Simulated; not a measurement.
**Angle-resolved view of the (211) face of bcc Na (12-atom slab)**

Wanted: the bands by layer, the work function or ionisation potential, and valence spectra of the (211) face of bcc Na (12-atom slab).

Program: an electronic-structure code. Level of theory: DFT, PBEsol, plane-wave PAW, default files, scalar-relativistic. Results are calculated unless marked as measured.

The database entry behind the starting cell differs from later determinations by our own check (0.1 to 0.3 % short, probably kX units), so it need not match the best structure at ambient conditions.

**1. The starting structure**

The structure is cubic, space group Im-3m (No. 229). Conventional cell: a = 4.282 Å, b = 4.282 Å, c = 4.282 Å, α = 90.00°, β = 90.00°, γ = 90.00°. Nearest to Na lie 8 Na at 3.71 Å.

**2. The crystal that the slab is cut from**

The crystal itself, as given and without relaxation, is the reference for what the surface changes.

Input file input.yaml:

```yaml
crystal:
  lattice:
    - [-2.141, 2.141, 2.141]
    - [2.141, -2.141, 2.141]
    - [2.141, 2.141, -2.141]
  atoms:
    - { symbol: Na, position: [0.0, 0.0, 0.0] }
kpoints:
  mp_grid: { grid: [8, 8, 8] }
scf:
  occupations: { method: fermi_dirac, width: 0.05 }
  n_extra_bands: 4
hamiltonian:
  xc: pbesol
  pseudopotentials: { kind: paw }
output:
  forces: true
  stress: true
```

Run with:

```sh
$ dft run input.yaml --threads 4 --pin off --max-ram 12288MiB --backend cpu --events-out ev --progress --plain --runs-dir out
```

Numbers of over 12 decimals in the logs are rounded to 6 here.

Log:

```text
scf.n_extra_bands = 4 over 5 filled bands (N_el = 9.0): the run solves 9 bands
Engine: dft, aarch64-unknown-linux-gnu
Pseudopotentials: kind: paw
Pseudopotential: Na, paw, valence charge 9, recommended cutoff 420 eV (normal), Na.paw
Functional definition: PBEsol
  exchange = pbesol_x
  correlation = pbesol_c
Crystal: 1 atoms, lattice volume = 39.256 Å³
Basis set: ecut = 420 eV, 767 PW (Γ), exchange–correlation on 50×50×50 points (8 copies of the dense FFT grid, shifted against one another)
Bands: 9, of which v1, the nominal top of the filled ones, is band 5 counted from 1 (4 counted from 0)
Symmetry: 48 space group operations
Space group: Im-3m (ITA 229), of the structure as read, at distance tolerance 3.4e-5 Å
k-points: 29 of 512
Non-local potential: Na, projectors of the file, l = 0: 3, l = 1: 2, l = 2: 1
PAW form: soft (Blöchl's): semilocal exchange-correlation on the pseudo side does not see the compensation charge
PAW frozen core: Na, regenerated for the run's functional, and the local potential with it (the file was generated under x = pbe(κ = 0.804, μ = 0.219515), c = pbe(β = 0.066725))
PAW one-centre angular grid: Na, 110 points (default); XC on 64 Gauss nodes
Initial density: superposition of atomic densities (neutral atoms: chi_scale 0, normalization atom), corrected by the library's trained network
Initial wavefunctions: pseudopotential atomic-orbital guess
Functional: x = pbesol(κ = 0.804, μ = 0.123457), c = pbesol(β = 0.046)
SCF iter   1: F=—  HF=-1475.858004 eV  |F-HF|=—  |Δ(HF+E_count)|=         —  Δρ=1.54e-3  dr2=4.15e-4  ethr=1.77e-3  ⟨swp⟩=5.1  Hψ=1687  notcnv=0
preconditioner: auto → none  [insulator: Δε(μ)=0.245 eV  Ē_g=7.601 eV  σ=0.050 eV  W_gap=0.83  n_scr=12 (ndim 8)  ℏωp=5.9 eV  f_vac=0.000  D(μ)=0.67/eV (n_scr^D=0)  ε∞_Penn≈1.6]
SCF iter   2: F=—  HF=-1475.857501 eV  |F-HF|=—  |Δ(HF+E_count)|=   5.03e-4  Δρ=3.30e-4  dr2=1.72e-5  ethr=4.61e-6  ⟨swp⟩=2.2  Hψ=640  notcnv=0
SCF iter   3: F=—  HF=-1475.857522 eV  |F-HF|=—  |Δ(HF+E_count)|=   2.12e-5  Δρ=8.36e-5  dr2=1.57e-6  ethr=1.91e-7  ⟨swp⟩=2.0  Hψ=378  notcnv=0  defer=1
SCF iter   4: F=—  HF=-1475.857525 eV  |F-HF|=—  |Δ(HF+E_count)|=   3.20e-6  Δρ=3.55e-5  dr2=1.60e-7  ethr=1.75e-8  ⟨swp⟩=2.0  Hψ=386  notcnv=0  defer=1
iter 5 did not close the SCF: its close was put off for the readings that it lacked (scf_convergence_deferred on its scf_iter line)
SCF iter   5: F=-1475.857525 eV  HF=-1475.857525 eV  |F-HF|=1.72e-8  |Δ(HF+E_count)|=   1.47e-7  Δρ=8.87e-6  dr2=9.80e-9  ethr=1.78e-9  ⟨swp⟩=2.0  Hψ=372  notcnv=0  defer=1
SCF iter   6: F=-1475.857525 eV  HF=-1475.857525 eV  |F-HF|=3.50e-11  |Δ(HF+E_count)|=   1.12e-8  Δρ=4.03e-7  dr2=1.96e-11  ethr=1.09e-10  ⟨swp⟩=1.5  Hψ=772  notcnv=0
SCF 1 converged in 6 iterations: F = -1475.857525 eV  dr2 = 1.96e-11
  greatest PAW one-centre occupation: 0.999 electrons in one spin orbital (limit 2), on the Na atom at site 0 (counted from 0), in its partial waves of l = 0
SCF converged after 6 iterations
Free energy (F): -1475.857525 eV
Harris-Foulkes:  -1475.857525 eV  (|F-HF|=3.50e-11)
Internal energy: -1475.851534 eV  (E = F + TS)
E sigma→0 (E₀):  -1475.854530 eV
Entropy (-TS):   -0.005991 eV (-5.991 meV/atom)
Fermi energy:    1.552967 eV
--- Per-component energies (eV) ---
  E_band       = -242.542250
  E_kinetic    = 120.042006
  E_local      = -1459.450737  (includes V_loc(G=0)·N_el)
  E_nonlocal   = 115.819629
  E_hartree    = 534.328830
  E_xc         = -37.543492
  E_vxc        = -48.521231  (∫ρ·V_xc dr)
  E_paw        = -253.458182  (= ΣΔE_a)
  E_vpaw       = -39.089683  (= ΣTr[D̂ρ^β])
  E_aug_tail   = -0.000028  (compensation charges beyond the density's cutoff)
  E_ewald      = -495.644254
  E_core_change = 0.054694  (= ΣΔE_core)
  E_smearing   = -0.005991  (= −TS)
  E_closure    = -0.000000  (closes the sum)
  Σ components = -1475.857525   (vs F -1475.857525, Δ=0.00e0)
--- Forces (eV/Å), atoms counted from 1 ---
  atom   1  Na     0.00000000     0.00000000     0.00000000
  max |Σ_I F_I| component: 2.26e-32 eV/Å
--- Stress (GPa, compression-positive) ---
       -0.513152       0.000000      -0.000000
        0.000000      -0.513152       0.000000
       -0.000000      -0.000000      -0.513152
  P = ⅓ Tr σ = -0.5132 GPa (-5.132 kbar)
```

Wall time 0.27 s (4 threads of Arm Neoverse V2, shared host); peak memory 0.25 GiB; 0.65 s of CPU time.

This step gave:

| Quantity | Value |
| --- | --- |
| free energy | -1475.8575 eV |
| energy at zero smearing | -1475.8545 eV |
| smearing term TS | 0.005991 eV |
| Fermi energy | 1.553 eV |
| symmetry operations | 48 |
| pressure | -0.5132 GPa |

The run ends at a pressure of -0.51 GPa.

**3. Relaxation**

System of this step: Na. The cell holds 12 atoms: 12 Na. Cell: a = 7.101 Å, b = 9.575 Å, c = 32.229 Å, α = 90.0°, β = 90.0°, γ = 160.7°. It derives from Na. How the cell was made: stoichiometric; both faces alike. Regions: L1, 1 atom (1 Na); L2, 1 atom (1 Na); L3, 1 atom (1 Na); mid, 2 atoms (2 Na); rest, 7 atoms (7 Na). Vacuum lies along c.

The cut or typed positions aren't at rest, and spectra shift with geometry, so the relaxation comes first. 4 atoms are held to stand for the bulk.

Input file input.yaml:

```yaml
crystal:
  lattice:
    - [7.1008936762, 0.0, 0.0]
    - [-9.0375010424, 3.1624665862, 0.0]
    - [0.0, 0.0, 32.2293109774]
  atoms:
    - { symbol: Na, position: [0.083333333, 0.083333333, 0.798320231] }
    - { symbol: Na, position: [0.75, 0.25, 0.744080189] }
    - { symbol: Na, position: [0.416666667, 0.416666667, 0.689840147] }
    - { symbol: Na, position: [0.083333333, 0.583333333, 0.635600105] }
    - { symbol: Na, position: [0.75, 0.75, 0.581360063] }
    - { symbol: Na, position: [0.416666667, 0.916666667, 0.527120021] }
    - { symbol: Na, position: [0.083333333, 0.083333333, 0.472879979] }
    - { symbol: Na, position: [0.75, 0.25, 0.418639937] }
    - { symbol: Na, position: [0.416666667, 0.416666667, 0.364399895] }
    - { symbol: Na, position: [0.083333333, 0.583333333, 0.310159853] }
    - { symbol: Na, position: [0.75, 0.75, 0.255919811] }
    - { symbol: Na, position: [0.416666667, 0.916666667, 0.201679769] }
kpoints:
  mp_grid: { grid: [12, 12, 1] }
scf:
  occupations: { method: fermi_dirac, width: 0.05 }
  n_extra_bands: 11
hamiltonian:
  xc: pbesol
  pseudopotentials: { kind: paw }
output:
  forces: true
  write_potential: true
  volumetric_format: []
relax:
  f_tol: 0.03
  max_steps: 45
  constraints: [{ sites: [4, 5, 6, 7] }]
```

Log:

```text
basis.fft_grid_basis auto: the FFT boxes are laid along the combinations [[1, 1, 0], [-2, -1, 0], [0, 0, 1]] of the cell's own vectors, 3.708, 6.056 and 32.229 Å long. The dense box has 25×45×216 points. Along the cell's own vectors, as sized, it would have 48×64×216, 2.73 times as many. Of the 4 symmetry operations that the crystal satisfies within crystal.symmetry.tolerance (time reversal apart; of a slab, those th [...]
[...]
Crystal: 12 atoms, lattice volume = 723.752 Å³
Basis set: ecut = 420 eV, 14047 PW (Γ), FFT grids on a1+a2, −2a1−a2, a3, exchange–correlation on 50×90×432 points (8 copies of the dense FFT grid, shifted against one another)
Bands: 65, of which v1, the nominal top of the filled ones, is band 54 counted from 1 (53 counted from 0)
Symmetry: 4 space group operations
[...]
k-points: 49 of 144
[...]
SCF iter   1: F=—  HF=-17709.722791 eV  |F-HF|=—  |Δ(HF+E_count)|=         —  Δρ=2.11e-3  dr2=1.75e0  ethr=1.77e-3  ⟨swp⟩=10.4  Hψ=15737  notcnv=0  defer=12
[...]
SCF iter   6: F=-17709.654524 eV  HF=-17709.654524 eV  |F-HF|=1.05e-8  |Δ(HF+E_count)|=   1.03e-7  Δρ=1.96e-6  dr2=7.54e-8  ethr=2.51e-9  ⟨swp⟩=9.0  Hψ=23529  notcnv=0
SCF 1 converged in 6 iterations: F = -17709.654524 eV  dr2 = 7.54e-8
  Residual-converged pass: ⟨swp⟩=1.0  Hψ=3383  notcnv=0  max |occ|·‖R‖ = 6.7e-9 eV (tolerance 1.0e-8 eV)  dr2=7.54e-8  dr2_onsite=2.57e-9  max |Δocc| = 5.3e-12
[...]
relax step   1: F+E_penalty+E_count = -17709.65452395 eV  Δ(F+E_penalty+E_count) = +0.000e0 eV  max|allowed force component| = 1.048e-1 eV/Å  Δτ_max = 0.0000 Å  (6 SCF iters, dr2 threshold 2.25e-5 eV, accepted)
[...]
iter 1 solved again at ethr=2.77e-5 eV; its pass at ethr=3.10e-3 eV (dr2=2.99e-2 eV) is discarded
[...]
SCF iter   6: F=-17709.671446 eV  HF=-17709.671446 eV  |F-HF|=4.40e-10  |Δ(HF+E_count)|=   1.67e-8  Δρ=6.62e-7  dr2=1.30e-8  ethr=9.26e-11  ⟨swp⟩=8.9  Hψ=19210  notcnv=0
SCF 2 converged in 6 iterations: F = -17709.671446 eV  dr2 = 1.30e-8
relax step   2: F+E_penalty+E_count = -17709.67144619 eV  Δ(F+E_penalty+E_count) = -1.692e-2 eV  max|allowed force component| = 9.265e-2 eV/Å  Δτ_max = 0.0859 Å  (6 SCF iters, accepted)
SCF iter   1: F=—  HF=-17709.701561 eV  |F-HF|=—  |Δ(HF+E_count)|=         —  Δρ=6.17e-4  dr2=2.96e-2  ethr=4.16e-4  ⟨swp⟩=5.3  Hψ=7208  notcnv=0  defer=59
[...]
SCF iter   7: F=-17709.701843 eV  HF=-17709.701843 eV  |F-HF|=4.11e-9  |Δ(HF+E_count)|=   4.25e-8  Δρ=4.57e-7  dr2=1.17e-8  ethr=9.26e-11  ⟨swp⟩=8.9  Hψ=18984  notcnv=0
SCF 3 converged in 7 iterations: F = -17709.701843 eV  dr2 = 1.17e-8
relax step   3: F+E_penalty+E_count = -17709.70184291 eV  Δ(F+E_penalty+E_count) = -3.040e-2 eV  max|allowed force component| = 3.771e-2 eV/Å  Δτ_max = 0.1942 Å  (7 SCF iters, accepted)
[...]
relax step   4: F+E_penalty+E_count = -17709.72151686 eV  Δ(F+E_penalty+E_count) = -1.967e-2 eV  max|allowed force component| = 1.388e-2 eV/Å  Δτ_max = 0.1970 Å  (6 SCF iters, accepted)
[...]
relax step   5: F+E_penalty+E_count = -17709.72571584 eV  Δ(F+E_penalty+E_count) = -4.199e-3 eV  max|allowed force component| = 1.103e-2 eV/Å  Δτ_max = 0.1215 Å  (6 SCF iters, accepted)
[...]
relax step   6: F+E_penalty+E_count = -17709.72918618 eV  Δ(F+E_penalty+E_count) = -3.470e-3 eV  max|allowed force component| = 9.046e-3 eV/Å  Δτ_max = 0.1320 Å  (6 SCF iters, accepted)
SCF iter   1: F=—  HF=-17709.731371 eV  |F-HF|=—  |Δ(HF+E_count)|=         —  Δρ=6.88e-4  dr2=4.92e-3  ethr=2.55e-4  ⟨swp⟩=5.7  Hψ=7764  notcnv=0  defer=57
[...]
SCF iter   6: F=-17709.732403 eV  HF=-17709.732403 eV  |F-HF|=4.02e-9  |Δ(HF+E_count)|=   9.45e-9  Δρ=2.07e-6  dr2=4.04e-8  ethr=9.26e-11  ⟨swp⟩=9.1  Hψ=19812  notcnv=0
SCF 7 converged in 6 iterations: F = -17709.732403 eV  dr2 = 4.04e-8
relax step   7: F+E_penalty+E_count = -17709.73240259 eV  Δ(F+E_penalty+E_count) = -3.216e-3 eV  max|allowed force component| = 6.206e-3 eV/Å  Δτ_max = 0.1953 Å  (6 SCF iters, accepted)
NSCF: frozen V_eff on 49 k-points
the band table was solved once a step of the walk had ended and its energy, with any forces and stress, was formed, with the checks that follow a solve (15268 applications of the Hamiltonian). They found nothing against the state; the energy, forces and stress were not computed again (output.eigenvalues in the input reference)
WARN: The output density's exchange-correlation potential varies sharply where the density is thin. Do not read a vacuum level from v_tot or v_xc, or from such a field of the output density. On a cell that repeats whose density bears no net charge and no dipole along the vacuum's axis use v_es (v_loc + v_h of the components); under efield.dipole_correction with no amplitude use v_es + v_field, which holds any externa [...]
SCF converged after 6 iterations
Free energy (F): -17709.732403 eV
[...]
Internal energy: -17709.683252 eV  (E = F + TS)
E sigma→0 (E₀):  -17709.707827 eV
Entropy (-TS):   -0.049151 eV (-4.096 meV/atom)
Fermi energy:    0.045336 eV
[...]
--- Forces (eV/Å), atoms counted from 1 ---
  atom   1  Na     0.00012923    -0.00021103     0.00620638
  atom   2  Na     0.00130980    -0.00213890     0.00411332
  atom   3  Na     0.00221868    -0.00362309    -0.00213021
  atom   4  Na     0.00056418    -0.00092130    -0.00107958
  atom   5  Na    -0.00632205     0.01032386    -0.08506458
  atom   6  Na     0.00195478    -0.00319215     0.00296895
  atom   7  Na    -0.00195478     0.00319215    -0.00296895
  atom   8  Na     0.00632205    -0.01032386     0.08506458
  atom   9  Na    -0.00056418     0.00092130     0.00107958
  atom  10  Na    -0.00221868     0.00362309     0.00213021
  atom  11  Na    -0.00130980     0.00213890    -0.00411332
  atom  12  Na    -0.00012923     0.00021103    -0.00620638
  max |Σ_I F_I| component: 1.73e-18 eV/Å
--- Band table (eV; the first three rows and the last of 49) ---
  k-point 0: bands = [... 50 lower, -2.5096, -1.9867, -1.3245, -0.5454, 0.2329, 0.7748, 0.9235, 1.0273, ... 7 higher]
  k-point 1: bands = [... 50 lower, -2.4033, -1.8813, -1.2203, -0.4434, 0.3286, 0.4002, 0.5689, 0.9533, ... 7 higher]
  k-point 2: bands = [... 50 lower, -2.0856, -1.5665, -0.9096, -0.1420, 0.0577, 0.2172, 0.6212, 0.6378, ... 7 higher]
  k-point 48: bands = [... 50 lower, -1.8768, -1.8768, -1.4759, -1.4759, -0.9585, -0.9585, -0.2927, -0.2927, ... 7 higher]
--- Relaxed structure (7 steps of the walk, 7 accepted, 0 SCFs on fresh bases) ---
  F+E_penalty+E_count = -17709.73240259 eV   max|allowed force component| = 6.206e-3 eV/Å
  atoms:
    - { symbol: Na, position: [0.017172, 0.017172, 0.778741] }
    - { symbol: Na, position: [0.579848, 0.079848, 0.738288] }
    - { symbol: Na, position: [0.417957, 0.417957, 0.681243] }
    - { symbol: Na, position: [0.035605, 0.535605, 0.634256] }
    - { symbol: Na, position: [0.750000, 0.750000, 0.581360] }
    - { symbol: Na, position: [0.416667, 0.916666667, 0.527120] }
    - { symbol: Na, position: [0.083333, 0.083333333, 0.472880] }
    - { symbol: Na, position: [0.75, 0.250000, 0.418640] }
    - { symbol: Na, position: [0.464395, 0.464395, 0.365744] }
    - { symbol: Na, position: [0.082043, 0.582043, 0.318757] }
    - { symbol: Na, position: [0.920152, 0.920152, 0.261712] }
    - { symbol: Na, position: [0.482828, 0.982828, 0.221259] }
```

It took 2.6 min on 4 threads; peak memory 2.2 GiB.

Relaxation path:

| step | energy less that of the first step (eV) | largest force component (eV/Å) |
| --- | --- | --- |
| 1 | 0.0000 | 0.1048 |
| 2 | -0.0169 | 0.0926 |
| 3 | -0.0473 | 0.0377 |
| 4 | -0.0670 | 0.0139 |
| 5 | -0.0712 | 0.0110 |
| 6 | -0.0747 | 0.0090 |
| 7 | -0.0779 | 0.0062 |

Forces are held to the 4 operations that the run works with; a distortion that breaks them can't arise in this run.

The atoms that moved most (Å):

| atom | dx | dy | dz | length |
| --- | --- | --- | --- | --- |
| Na1 | 0.128 | -0.209 | -0.631 | 0.677 |
| Na12 | -0.128 | 0.209 | 0.631 | 0.677 |
| Na2 | 0.330 | -0.538 | -0.187 | 0.658 |
| Na11 | -0.330 | 0.538 | 0.187 | 0.658 |
| Na3 | -0.002 | 0.004 | -0.277 | 0.277 |
| Na10 | 0.002 | -0.004 | 0.277 | 0.277 |
| Na4 | 0.092 | -0.151 | -0.043 | 0.182 |
| Na9 | -0.092 | 0.151 | 0.043 | 0.182 |

This step gave:

| Item | Value |
| --- | --- |
| free energy | -17709.7324 eV |
| energy at zero smearing | -17709.7078 eV |
| smearing term TS | 0.04915 eV |
| Fermi energy | 0.04534 eV |
| symmetry operations | 4 |
| work function, upper face | 2.738 eV |
| work function, lower face | 2.738 eV |

The relaxation ends 6.5 meV an atom lower, with a largest force component of 0.0062 eV/Å on the free atoms.

(Part 1 of 4 ends here.)

[Logs are printed without paths, hosts, clocks, repeated set-up lines and the standing remarks that a program may print on its own settings, such as how far it seeks lower states.]

[Hosts, paths, dates, database ids (printed as entryN), source tags and the programs' standing remarks are cut or masked in the printed files.]

[Maps of the electrostatic potential energy from the program leave out the sawtooth potential of an applied field or a dipole correction, so their vacuum need not be flat; work functions include it.]
